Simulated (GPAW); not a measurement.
# How the form of the self-energy moves the gap of TiNCl (Pmmn)

How much does the gap of TiNCl (Pmmn) depend on the approximation to the self-energy?

Program: GPAW 26.7.0. Level of theory: LDA and many-body steps on it, plane waves. Results are calculated unless marked as measured.

Report form: the programs' logs are mostly left out.

## 1. The starting structure

It takes space group Pmmn (No. 59, orthorhombic). Conventional cell: a = 3.258 Å, b = 3.937 Å, c = 7.803 Å, α = 90.00°, β = 90.00°, γ = 90.00°. Nearest to Ti lie 4 N at 2.01 Å and 2 Cl at 2.42 Å. N has 4 Ti at 2.01 Å nearest. Nearest to Cl lie 2 Ti at 2.42 Å. Farther neighbours and most contacts between anions are not listed.

As a file:

```cif
data_structure
_symmetry_space_group_name_H-M 'Pmmn:1'
_symmetry_Int_Tables_number 59
_cell_length_a 3.2580
_cell_length_b 3.9370
_cell_length_c 7.8030
_cell_angle_alpha 90.000
_cell_angle_beta 90.000
_cell_angle_gamma 90.000
_cell_volume 100.09
loop_
_atom_site_label
_atom_site_type_symbol
_atom_site_symmetry_multiplicity
_atom_site_Wyckoff_symbol
_atom_site_fract_x
_atom_site_fract_y
_atom_site_fract_z
_atom_site_occupancy
Ti1 Ti 2 b 0.00000 0.50000 0.10000 1
N1 N 2 a 0.50000 0.50000 0.95000 1
Cl1 Cl 2 a 0.50000 0.50000 0.33000 1
```

The cell and positions come from the Crystallography Open Database and are kept as given unless a step says otherwise.

## 2. Empty states on the mesh, 4×4×2 mesh, 237 bands

This step: GPAW 26.7.0; DFT, LDA, plane waves, PAW.

The sums over transitions need many empty states on a uniform mesh; this step solves for them.

Input file run.py:

```python
import json
import numpy as np
from gpaw.mpi import world
from gpaw import GPAW

calc = GPAW('gs.gpw').fixed_density(kpts={'size': (4, 4, 2), 'gamma': True},
    nbands=276,
    convergence={'bands': 237},
    txt='nscf.txt')
calc.write('full.gpw', mode='all')
res = {}
kpts = calc.get_ibz_k_points()
res['kpts'] = kpts
res['eigenvalues'] = [calc.get_eigenvalues(kpt=k) for k in range(len(kpts))]
res['n_electrons'] = calc.get_number_of_electrons()

if world.rank == 0:
    with open('result.json', 'w') as f:
        json.dump(res, f, default=lambda x: x.tolist())
```

Run with:

```console
$ mpirun -n 4 gpaw python run.py
```

Wall time 2.4 min (4 MPI ranks of Arm Neoverse V2, shared host); peak memory 1.3 GiB; 9.5 min of CPU time.

This step gave:

* gap: 0.5299 eV
* k of the valence top: 0, 0, 0.5
* k of the conduction bottom: 0, 0, 0
* least direct gap: 0.5301 eV
* k points computed: 18
* lowest point of the top converged band, above the valence top: 85.4616 eV

On this mesh the gap is 0.530 eV.

## 3. G0W0, Godby-Needs plasmon pole

Now the one-shot GW correction: screening in the RPA, then the self-energy of the levels asked for.

This step: G0W0 with a vertex from the rALDA kernel on LDA, plane waves, PAW.

Input file run.py:

```python
import json
import numpy as np
from gpaw.mpi import world
from gpaw.response.g0w0 import G0W0

gw = G0W0('full.gpw',
    filename='gw',
    kpts=[0, 1],
    bands=(22, 26),
    ecut=100,
    nbands=227,
    integrate_gamma='WS',
    ppa=True,
    xc='rALDA',
    fxc_mode=None,
    fxc_modes=['GWP', 'GWS', 'GWG'],
    do_GW_too=True)
gw.calculate()
res = {mode: {k: v for k, v in r.items() if k != 'sigma_eskwn'}
       for mode, r in gw.all_results.items()}

if world.rank == 0:
    with open('result.json', 'w') as f:
        json.dump(res, f, default=lambda x: x.tolist())
```

Run with:

```console
$ mpirun -n 4 gpaw python run.py
```

Wall time 14 min (4 MPI ranks); peak memory 7.2 GiB; 58 min of CPU time.

Numbers from this step:

```
gap with the vertex in the polarisability    : 1.519 eV
gap with the vertex in the self-energy       : 1.860 eV
gap with the vertex in both                  : 1.710 eV
G0W0 gap on the points computed              : 1.680 eV
least direct G0W0 gap on the computed points : 1.680 eV
Z at the valence top                         : 0.7565
Z at the conduction bottom                   : 0.7557
starting gap on the mesh                     : 0.5299 eV
k of the valence top                         : 0, 0, 0.5
k of the conduction bottom                   : 0, 0, 0
```

The gap on the mesh goes from 0.53 eV to 1.68 eV, a correction of +1.15 eV.

## 4. G0W0 with rALDA vertex

run.py: that of step 3 with these lines changed.

```diff
@@ -9,4 +9,4 @@
     bands=(22, 26),
-    ecut=100,
-    nbands=227,
+    ecut=60,
+    nbands=105,
     integrate_gamma='WS',
@@ -14,5 +14,3 @@
     xc='rALDA',
-    fxc_mode=None,
-    fxc_modes=['GWP', 'GWS', 'GWG'],
-    do_GW_too=True)
+    fxc_mode='GWG')
 gw.calculate()
```

Run with:

```console
$ mpirun -n 4 gpaw python run.py
```

Run time: 3.6 min. Hardware: 4 MPI ranks; peak memory 4.2 GiB.

This step gave:

```yaml
quasiparticle_gap_on_the_points_computed: 1.630 eV
least_direct_quasiparticle_gap_on_the_computed_points: 1.630 eV
z_at_the_valence_top: 0.7640
z_at_the_conduction_bottom: 0.7590
starting_gap_on_the_mesh: 0.5299 eV
k_of_the_valence_top: 0, 0, 0.5
k_of_the_conduction_bottom: 0, 0, 0
```

Against G0W0 in GPAW (4×4×2 mesh, 227 bands, screening to 100 eV, Godby-Needs plasmon pole), the gap moves by −0.050 eV.

## 5. Side by side

Times are wall times on 4 MPI ranks of Arm Neoverse V2, shared host, good to a factor of about two.

```
                           run   mesh  bands  screening cutoff (eV)  DFT gap (eV)  gap on the mesh (eV)  direct (eV)     time
G0W0, Godby-Needs plasmon pole  4×4×2    227                    100         0.530                 1.680        1.680   14 min
        G0W0 with rALDA vertex  4×4×2    105                     60         0.530                 1.630        1.630  3.6 min
```

## 6. What came out

| Item | Value |
| --- | --- |
| G0W0, Godby-Needs plasmon pole | 1.680 eV |
| G0W0 with rALDA vertex | 1.630 eV |
| known limits | not at the basis limit; coarse k mesh |

G0W0 with rALDA vertex: −0.050 eV against G0W0, Godby-Needs plasmon pole, at other bands or cutoff, so not like for like. With the rALDA kernel as a vertex the gap is 1.52 eV (in the polarisability), 1.86 eV (in the self-energy) and 1.71 eV (in both), against 1.68 eV without. Bands and cutoff are finite, so the gap is not at the basis limit. The miss can reach some tenths of an eV and take either sign; the mesh is an error of its own. These stock PAW sets were not made for GW. In the G0W0 runs levels were corrected at 2 k points alone, so a gap called «on the mesh» is the least over those, and an edge elsewhere would be missed. The 4×4×2 mesh is coarse for this cell, which bears on the long-range parts of exchange and screening.

[Paths, hosts, dates, memory and timing lines, banners, echoed tables and standing remarks are left out of the program output.]

[Logs are printed without paths, hosts, clocks, repeated set-up lines and the standing remarks that a program may print on its own settings, such as how far it seeks lower states.]

[Runs of the session that timed out or met a known fault of the program may be left out.]

[Hosts, paths, dates, database ids (printed as entryN), source tags and the programs' standing remarks are cut or masked in the printed files.]
